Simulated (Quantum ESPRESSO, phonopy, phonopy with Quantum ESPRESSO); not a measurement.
# GaAs (F-43m): a volume series of phonon spectra, part 2 of 2

Aim: how the vibrations of GaAs shift with volume, and the expansion that follows.

What experiment has found for this phase:
- volume expansion coefficient 16.2 1e-6/K, heat capacity C_P per formula unit 46.8 J/mol/K and bulk modulus 74.8 GPa near room temperature (given in “High-Throughput Prediction of Finite-Temperature Properties using the Quasi-Harmonic Approximation”, 2016, arXiv:1603.06924)

Quantum ESPRESSO 7.5; DFT LDA, scalar-relativistic, plane waves, GBRV ultrasoft pseudopotentials.

So far. Step 13 (Lattice dynamics at this volume, k-mesh 6×6×6 …): The time given is that of the 2 pw.x runs on displaced cells behind this step, not all of which are shown. Step 14 (Self-consistent run, V/V0 1.03): The run ends at a pressure of -2.12 GPa.

## Step 15: A displaced supercell, k-mesh 4×4×4 (run 3)

System of this step: GaAs. It takes space group Cm (No. 8, monoclinic). The conventional cell has a = 13.862 Å, b = 8.003 Å, c = 8.003 Å, α = 90.00°, β = 125.26°, γ = 90.00°. Nearest to Ga lie 4 As at 2.43 to 2.47 Å. Nearest to Ga lie 4 As at 2.45 Å. Ga has 4 As at 2.45 Å nearest. Nearest to Ga lie 4 As at 2.45 Å. Farther neighbours are not listed.

Input file disp-00001.in:

```
&CONTROL
  calculation = 'scf'
  prefix      = 'x'
  outdir      = './tmp'
  pseudo_dir  = './pseudo'
  tprnfor     = .true.
  disk_io     = 'none'
/
&SYSTEM
  ibrav       = 0
  nat         = 16
  ntyp        = 2
  ecutwfc     = 45.0
  ecutrho     = 270.0
  occupations = 'smearing'
  smearing    = 'gaussian'
  degauss     = 0.002
/
&ELECTRONS
  conv_thr         = 1.0d-11
  mixing_beta      = 0.7
  electron_maxstep = 100
/
ATOMIC_SPECIES
 Ga     69.7230  Ga.upf
 As     74.9216  As.upf
CELL_PARAMETERS angstrom
     0.000000000    5.659144447    5.659144447
     5.659144447    0.000000000    5.659144447
     5.659144447    5.659144447    0.000000000
ATOMIC_POSITIONS crystal
 Ga     0.002498988   0.000000000   0.000000000
 Ga     0.500000000   0.000000000   0.000000000
 Ga     0.000000000   0.500000000   0.000000000
 Ga     0.500000000   0.500000000   0.000000000
 Ga     0.000000000   0.000000000   0.500000000
 Ga     0.500000000   0.000000000   0.500000000
 Ga     0.000000000   0.500000000   0.500000000
 Ga     0.500000000   0.500000000   0.500000000
 As     0.125000000   0.125000000   0.125000000
 As     0.625000000   0.125000000   0.125000000
 As     0.125000000   0.625000000   0.125000000
 As     0.625000000   0.625000000   0.125000000
 As     0.125000000   0.125000000   0.625000000
 As     0.625000000   0.125000000   0.625000000
 As     0.125000000   0.625000000   0.625000000
 As     0.625000000   0.625000000   0.625000000
K_POINTS automatic
 4 4 4 0 0 0
```

Run with:

```console
OMP_NUM_THREADS=1 mpirun -n 4 pw.x -nk 4 -in disp-00001.in > disp-00001.out
```

The job ended after 8.1 min (4 MPI ranks of Arm Neoverse V2, shared host).

## Step 16: Lattice dynamics at this volume, k-mesh 8×8×8, supercell k mesh 4×4×4 (run 3)

This step: DFT LDA, scalar-relativistic, plane waves, GBRV ultrasoft pseudopotentials (phonopy with Quantum ESPRESSO 4.10.0 / 7.5).

Wall time 8.1 min (8 threads); 64 min of CPU time.

No mode is imaginary beyond numerical noise along the path. The highest zone-centre mode (no LO–TO term) moved by -3.6 % for a volume change of +3.0 %.

The time given is that of the 2 pw.x runs on displaced cells behind this step, not all of which are shown.

## Step 17: Ground state at this cell, V/V0 0.97

This step: DFT LDA, scalar-relativistic, plane waves, GBRV ultrasoft pseudopotentials (Quantum ESPRESSO 7.5).

System of this step: GaAs. It takes space group F-43m (No. 216, cubic). The conventional cell has a = 5.547 Å, b = 5.547 Å, c = 5.547 Å, α = 90.00°, β = 90.00°, γ = 90.00°. Ga has 4 As at 2.40 Å nearest. As has 4 Ga at 2.40 Å nearest. Farther neighbours are not listed.

Input file scf.in:

```
&CONTROL
  calculation = 'scf'
  prefix      = 'x'
  outdir      = './tmp'
  pseudo_dir  = './pseudo'
  tprnfor     = .true.
  tstress     = .true.
/
&SYSTEM
  ibrav       = 0
  nat         = 2
  ntyp        = 2
  ecutwfc     = 45.0
  ecutrho     = 270.0
  occupations = 'smearing'
  smearing    = 'gaussian'
  degauss     = 0.002
/
&ELECTRONS
  conv_thr         = 1.0d-12
  mixing_beta      = 0.7
  electron_maxstep = 100
/
ATOMIC_SPECIES
 Ga     69.7230  Ga.upf
 As     74.9216  As.upf
CELL_PARAMETERS angstrom
     0.000000000    2.773526290    2.773526290
     2.773526290    0.000000000    2.773526290
     2.773526290    2.773526290    0.000000000
ATOMIC_POSITIONS crystal
 Ga     0.000000000   0.000000000   0.000000000
 As     0.250000000   0.250000000   0.250000000
K_POINTS automatic
 12 12 12 0 0 0
```

Run with:

```console
OMP_NUM_THREADS=1 mpirun -n 8 pw.x -nk 8 -in scf.in > scf.out
```

Run time: 4.8 s. Hardware: 8 MPI ranks; 38 s of CPU time.

The run ends at a pressure of 2.43 GPa.

## Step 18: A displaced supercell, k-mesh 3×3×3

System of this step: GaAs. Symmetry: Cm, No. 8, monoclinic system. The conventional cell has a = 13.587 Å, b = 7.845 Å, c = 7.845 Å, α = 90.00°, β = 125.26°, γ = 90.00°. Nearest to Ga lie 4 As at 2.39 to 2.42 Å. Ga has 4 As at 2.40 Å nearest. Nearest to Ga lie 4 As at 2.40 Å. Ga has 4 As at 2.40 Å nearest. Farther neighbours are not listed.

Edit disp-00001.in of step 15 so:

```diff
@@ -27,7 +27,7 @@
 CELL_PARAMETERS angstrom
-     0.000000000    5.659144447    5.659144447
-     5.659144447    0.000000000    5.659144447
-     5.659144447    5.659144447    0.000000000
+     0.000000000    5.547052579    5.547052579
+     5.547052579    0.000000000    5.547052579
+     5.547052579    5.547052579    0.000000000
 ATOMIC_POSITIONS crystal
- Ga     0.002498988   0.000000000   0.000000000
+ Ga     0.002549486   0.000000000   0.000000000
  Ga     0.500000000   0.000000000   0.000000000
@@ -48,2 +48,2 @@
 K_POINTS automatic
- 4 4 4 0 0 0
+ 3 3 3 0 0 0
```

Run with:

```console
OMP_NUM_THREADS=1 mpirun -n 4 pw.x -nk 4 -in disp-00001.in > disp-00001.out
```

Run time: 3 min. Hardware: 4 MPI ranks.

## Step 19: Phonons, k-mesh 6×6×6, supercell k mesh 3×3×3

This step: DFT LDA, scalar-relativistic, plane waves, GBRV ultrasoft pseudopotentials (phonopy with Quantum ESPRESSO 4.10.0 / 7.5).

The job ended after 3 min (8 threads; 23 min of CPU time).

Phonopy, no LO-TO term. The phonon branches at the labelled points (cm⁻¹):

| point | branch 1 | branch 2 | branch 3 | branch 4 | branch 5 | branch 6 |
| --- | --- | --- | --- | --- | --- | --- |
| Γ | 0 | 0 | 0 | 282 | 282 | 282 |
| halfway | 51 | 51 | 140 | 276 | 276 | 278 |
| X | 70 | 70 | 230 | 246 | 268 | 268 |
| halfway | 69 | 88 | 226 | 239 | 269 | 273 |
| U | 66 | 117 | 214 | 231 | 270 | 279 |
| jump to K | 66 | 117 | 214 | 231 | 270 | 279 |
| halfway | 41 | 78 | 142 | 271 | 278 | 280 |
| Γ | 0 | 0 | 0 | 282 | 282 | 282 |
| halfway | 38 | 38 | 130 | 277 | 279 | 279 |
| L | 55 | 55 | 210 | 251 | 276 | 276 |
| halfway | 64 | 105 | 203 | 240 | 274 | 280 |
| W | 92 | 112 | 218 | 220 | 273 | 279 |
| halfway | 81 | 91 | 224 | 232 | 271 | 275 |
| X | 70 | 70 | 230 | 246 | 268 | 268 |

No mode is imaginary beyond numerical noise along the path. The highest zone-centre mode (no LO–TO term) moved by +4.0 % for a volume change of -3.0 %.

The time given is that of the 2 pw.x runs on displaced cells behind this step, not all of which are shown.

## Step 20: Self-consistent run, V/V0 1.05

This step: DFT LDA, scalar-relativistic, plane waves, GBRV ultrasoft pseudopotentials (Quantum ESPRESSO 7.5).

System of this step: GaAs. The structure is cubic, space group F-43m (No. 216). Conventional cell: a = 5.696 Å, b = 5.696 Å, c = 5.696 Å, α = 90.00°, β = 90.00°, γ = 90.00°. Nearest to Ga lie 4 As at 2.47 Å. Nearest to As lie 4 Ga at 2.47 Å. Farther neighbours are not listed.

Edit scf.in of step 17 so:

```diff
@@ -27,5 +27,5 @@
 CELL_PARAMETERS angstrom
-     0.000000000    2.773526290    2.773526290
-     2.773526290    0.000000000    2.773526290
-     2.773526290    2.773526290    0.000000000
+     0.000000000    2.847769330    2.847769330
+     2.847769330    0.000000000    2.847769330
+     2.847769330    2.847769330    0.000000000
 ATOMIC_POSITIONS crystal
```

Run with:

```console
OMP_NUM_THREADS=1 mpirun -n 8 pw.x -nk 8 -in scf.in > scf.out
```

Run time: 7.5 s. Hardware: 8 MPI ranks; 60 s of CPU time.

The run ends at a pressure of -3.32 GPa.

## Step 21: Forces on a displaced cell, k-mesh 4×4×4 (run 2)

System of this step: GaAs. It takes space group Cm (No. 8, monoclinic). The conventional cell has a = 13.951 Å, b = 8.055 Å, c = 8.055 Å, α = 90.00°, β = 125.26°, γ = 90.00°. Ga has 4 As at 2.45 to 2.48 Å nearest. Nearest to Ga lie 4 As at 2.47 Å. Ga has 4 As at 2.47 Å nearest. Ga has 4 As at 2.47 Å nearest. Farther neighbours are not listed.

Edit disp-00001.in of step 18 so:

```diff
@@ -27,7 +27,7 @@
 CELL_PARAMETERS angstrom
-     0.000000000    5.547052579    5.547052579
-     5.547052579    0.000000000    5.547052579
-     5.547052579    5.547052579    0.000000000
+     0.000000000    5.695538660    5.695538660
+     5.695538660    0.000000000    5.695538660
+     5.695538660    5.695538660    0.000000000
 ATOMIC_POSITIONS crystal
- Ga     0.002549486   0.000000000   0.000000000
+ Ga     0.002483020   0.000000000   0.000000000
  Ga     0.500000000   0.000000000   0.000000000
@@ -48,2 +48,2 @@
 K_POINTS automatic
- 3 3 3 0 0 0
+ 4 4 4 0 0 0
```

Run with:

```console
OMP_NUM_THREADS=1 mpirun -n 4 pw.x -nk 4 -in disp-00001.in > disp-00001.out
```

The job ended after 8 min (4 MPI ranks; 32 min of CPU time).

## Step 22: Phonons, k-mesh 8×8×8, supercell k mesh 4×4×4

This step: DFT LDA, scalar-relativistic, plane waves, GBRV ultrasoft pseudopotentials (phonopy with Quantum ESPRESSO 4.10.0 / 7.5).

It took 8 min on 8 threads.

Phonopy, no LO-TO term. The phonon branches at the labelled points (cm⁻¹):

| point | branch 1 | branch 2 | branch 3 | branch 4 | branch 5 | branch 6 |
| --- | --- | --- | --- | --- | --- | --- |
| Γ | 0 | 0 | 0 | 255 | 255 | 255 |
| halfway | 56 | 56 | 128 | 247 | 247 | 253 |
| X | 78 | 78 | 209 | 226 | 235 | 235 |
| halfway | 78 | 94 | 206 | 217 | 236 | 241 |
| U | 74 | 120 | 195 | 208 | 238 | 246 |
| jump to K | 74 | 120 | 195 | 208 | 238 | 246 |
| halfway | 47 | 78 | 131 | 245 | 249 | 250 |
| Γ | 0 | 0 | 0 | 255 | 255 | 255 |
| halfway | 43 | 43 | 120 | 250 | 251 | 251 |
| L | 62 | 62 | 201 | 220 | 246 | 246 |
| halfway | 71 | 106 | 190 | 213 | 242 | 248 |
| W | 96 | 116 | 198 | 198 | 240 | 246 |
| halfway | 87 | 97 | 204 | 211 | 238 | 243 |
| X | 78 | 78 | 209 | 226 | 235 | 235 |

No mode is imaginary beyond numerical noise along the path. The highest zone-centre mode (no LO–TO term) moved by -5.9 % for a volume change of +5.0 %.

The time given is that of the 2 pw.x runs on displaced cells behind this step, not all of which are shown.

## Step 23: How the modes move with volume

This step: DFT LDA, scalar-relativistic, plane waves, GBRV ultrasoft pseudopotentials (phonopy 4.10.0).

Numbers from this step:

| Quantity | Value |
| --- | --- |
| share of modes with a negative Grüneisen parameter | 0.333 |

Mean Grüneisen, by row:

| T (K) | heat-capacity-weighted mean | root mean square |
| --- | --- | --- |
| 50 | -0.733 | 1.267 |
| 100 | 0.057 | 1.258 |
| 200 | 0.406 | 1.28 |
| 300 | 0.476 | 1.286 |
| 500 | 0.512 | 1.289 |
| 800 | 0.525 | 1.291 |

The mean mode Grueneisen parameter by wavenumber:

| wavenumber (cm⁻¹) | mean mode Grueneisen parameter |
| --- | --- |
| 4 | - |
| 14 | -1.74 |
| 32 | -1.42 |
| 41 | -1.5 |
| 59 | -1.55 |
| 68 | -1.26 |
| 77 | -0.942 |
| 95 | -0.293 |
| 104 | -0.264 |
| 113 | -0.0342 |
| 131 | 1.04 |
| 140 | 1.03 |
| 158 | 1.03 |
| 167 | 0.997 |
| 176 | 1.02 |
| 195 | 0.98 |
| 204 | 1.01 |
| 213 | 1.16 |
| 231 | 1.37 |
| 240 | 1.36 |
| 258 | 1.48 |
| 267 | 1.42 |

Volume series, by row:

| V/V0 | V (Å³/atom) | pressure (GPa) | E - E0 (meV/atom) | gap (eV) | zero-point energy (meV/atom) | lowest on the path (cm⁻¹) | highest at Gamma without the LO-TO term (cm⁻¹) |
| --- | --- | --- | --- | --- | --- | --- | --- |
| 0.97 | 21.34 | 2.433 | 6.635 | 0.725 | 35.05 | 0 | 282 |
| 0.985 | 21.67 | 1.146 | 2.041 | 0.606 | 34.48 | 0 | 276.7 |
| 1 | 22 | -0.037 | 0 | 0.49 | 33.96 | 0 | 271.2 |
| 1.015 | 22.32 | -1.123 | 0.267 | 0.378 | 33.42 | 0 | 266.3 |
| 1.03 | 22.65 | -2.121 | 2.729 | 0.268 | 32.9 | 0 | 261.6 |
| 1.05 | 23.09 | -3.324 | 9.114 | 0.126 | 32.2 | 0 | 255.4 |

Table of optical frequency at Gamma without the LO-TO term, mode 4 by V/V0:

| V/V0 | optical frequency at Gamma without the LO-TO term, mode 4 (cm⁻¹) |
| --- | --- |
| 0.9700 | 282 |
| 0.9850 | 277 |
| 1.0000 | 271 |
| 1.0150 | 266 |
| 1.0300 | 262 |
| 1.0500 | 255 |

Grüneisen at points, by row:

| point | branch | frequency (cm⁻¹) | mode Grüneisen parameter |
| --- | --- | --- | --- |
| Γ | 4 | 271.2 | 1.28 |
| X | 1 | 73.8 | -1.54 |
| X | 3 | 222 | 1.16 |
| X | 4 | 237.6 | 1.13 |
| X | 5 | 255.8 | 1.6 |
| U | 1 | 69.6 | -1.69 |
| U | 2 | 118.4 | -0.3 |
| U | 3 | 206.6 | 1.11 |
| U | 4 | 222.1 | 1.33 |
| U | 5 | 258 | 1.54 |
| U | 6 | 266.6 | 1.54 |
| K | 1 | 69.6 | -1.69 |
| K | 2 | 118.4 | -0.3 |
| K | 3 | 206.6 | 1.11 |
| K | 4 | 222.1 | 1.33 |
| K | 5 | 258 | 1.54 |
| K | 6 | 266.6 | 1.54 |
| L | 1 | 58.1 | -1.88 |
| L | 3 | 206.3 | 0.65 |
| L | 4 | 238.7 | 1.65 |
| L | 5 | 264 | 1.43 |
| W | 1 | 93.9 | -0.5 |
| W | 2 | 113.7 | -0.53 |
| W | 3 | 210.6 | 1.14 |
| W | 4 | 211 | 1.31 |
| W | 5 | 260.2 | 1.59 |
| W | 6 | 266.1 | 1.54 |

## Step 24: Quasi-harmonic fit by phonopy

This step gave:

```yaml
volume_expansion_coefficient_at_300_k: 12.84 1e-6/K
isothermal_bulk_modulus_at_300_k: 70.91 GPa
c_p_at_300_k: 23.24 J/mol-atom/K
grueneisen_parameter_at_300_k: 0.526
```

The energy (each curve on its own zero) by volume; values in meV/atom:

| volume (Å³/atom) | static | F at 0 K | F at 300 K | F at 900 K |
| --- | --- | --- | --- | --- |
| 21.335 | 6.64 | 8.02 | 8.59 | 11.7 |
| 21.665 | 2.04 | 2.85 | 3.22 | 5.14 |
| 21.995 | 0 | 0.29 | 0.54 | 1.49 |
| 22.325 | 0.27 | 0.02 | -0.01 | -0.41 |
| 22.655 | 2.73 | 1.96 | 1.63 | -0.15 |
| 23.095 | 9.11 | 7.65 | 6.82 | 3.01 |

Phonopy-qha, vinet fit of F(V) at each temperature; no electronic free energy. Qha vinet, by row:

| T (K) | fitted volume (Å³/atom) | alpha_V (1e-6/K) | B_T (GPa) | C_P (J/mol-atom/K) | Grueneisen |
| --- | --- | --- | --- | --- | --- |
| 100 | 22.19 | 1.82 | 72.93 | 14.53 | 0.1217 |
| 150 | 22.2 | 7.09 | 72.48 | 19.02 | 0.3614 |
| 200 | 22.21 | 10.05 | 71.98 | 21.29 | 0.4551 |
| 250 | 22.22 | 11.75 | 71.46 | 22.52 | 0.5003 |
| 300 | 22.23 | 12.84 | 70.91 | 23.24 | 0.5262 |
| 350 | 22.25 | 13.61 | 70.35 | 23.7 | 0.5428 |
| 400 | 22.26 | 14.19 | 69.78 | 24.01 | 0.5547 |
| 450 | 22.28 | 14.66 | 69.18 | 24.23 | 0.5639 |
| 500 | 22.29 | 15.07 | 68.58 | 24.4 | 0.5713 |
| 550 | 22.31 | 15.44 | 67.95 | 24.52 | 0.5778 |
| 600 | 22.33 | 15.79 | 67.31 | 24.62 | 0.5836 |
| 650 | 22.35 | 16.12 | 66.66 | 24.71 | 0.5889 |
| 700 | 22.36 | 16.45 | 65.99 | 24.78 | 0.5941 |
| 750 | 22.38 | 16.77 | 65.3 | 24.84 | 0.599 |
| 800 | 22.4 | 17.1 | 64.6 | 24.89 | 0.6038 |
| 850 | 22.42 | 17.44 | 63.88 | 24.94 | 0.6086 |

The volume expansion coefficient, phonopy-qha, Vinet by temperature:

| temperature (K) | volume expansion coefficient, phonopy-qha, Vinet (1e-6/K) |
| --- | --- |
| 75 | -1.54 |
| 100 | 1.82 |
| 125 | 4.81 |
| 150 | 7.09 |
| 175 | 8.79 |
| 225 | 11.0 |
| 250 | 11.8 |
| 275 | 12.3 |
| 300 | 12.8 |
| 325 | 13.2 |
| 350 | 13.6 |
| 375 | 13.9 |
| 400 | 14.2 |
| 425 | 14.4 |
| 450 | 14.7 |
| 500 | 15.1 |
| 525 | 15.3 |
| 550 | 15.4 |
| 575 | 15.6 |
| 600 | 15.8 |
| 625 | 15.9 |
| 650 | 16.1 |
| 675 | 16.3 |
| 700 | 16.4 |
| 725 | 16.6 |
| 775 | 16.9 |
| 800 | 17.1 |
| 825 | 17.3 |
| 850 | 17.4 |
| 875 | 17.6 |

The fit gives a volume expansion of 12.8 × 10⁻⁶/K at 300 K.

## Step 25: Results

| Item | Value |
| --- | --- |
| volume expansion coefficient at 300 K | 12.84 1e-6/K |
| isothermal bulk modulus at 300 K | 70.91 GPa |
| C_P at 300 K | 23.24 J/mol-atom/K |
| Grüneisen parameter at 300 K | 0.526 |
| mean mode Grüneisen parameter at 300 K | 0.476 |

Near room temperature GaAs expands by 12.8 × 10⁻⁶/K in volume by LDA, with C_P = 23.2 J/(mol K) per mole of atoms and B_T = 70.9 GPa. The q-mesh is coarse, and the expansion can converge slowly with it. C_P at room temperature is 93 % of the classical 3R an atom. A measured volume expansion coefficient near room temperature is 16.2 1e-6/K (arXiv:1603.06924); the calculated 12.8 1e-6/K differs by -21 %. A measured bulk modulus near room temperature is 74.8 GPa (arXiv:1603.06924); the calculated 70.9 GPa differs by -5 %. The table does not say whether its value is isothermal or adiabatic. A measured heat capacity per formula unit near room temperature is 46.8 J/mol/K (arXiv:1603.06924); the calculated 46.5 J/mol/K differs by -1 %. The heat-capacity-weighted Grüneisen parameter goes from -0.733 at 50 K to 0.525 at 800 K; 33 % of the modes stiffen on expansion. Weighting γ by the density of states and each mode's heat capacity at 300 K, the lowest third of the frequency range (cuts at 90 and 180 cm⁻¹) pulls the cell inward, while the rest pushes it outward. Among the labelled points γ is largest for branch 4 at L (239 cm⁻¹, 1.6) and most negative for branch 1 at L (58.1 cm⁻¹, -1.9). The supercell is small: only its own wavevectors are exact, and branches between them are interpolated and can be misplaced.

[Logs are printed without paths, hosts, clocks, repeated set-up lines and the standing remarks that a program may print on its own settings, such as how far it seeks lower states.]

[Hosts, paths, dates, database ids (printed as entryN), source tags and the programs' standing remarks are cut or masked in the printed files.]

[A step with changed settings may run another functional than the one named; its input shows which.]

[Pressures of single members of a volume series are the stress at the run's cutoff; with an incomplete basis they can lie off −dE/dV of the same runs, and they are not shown converged.]
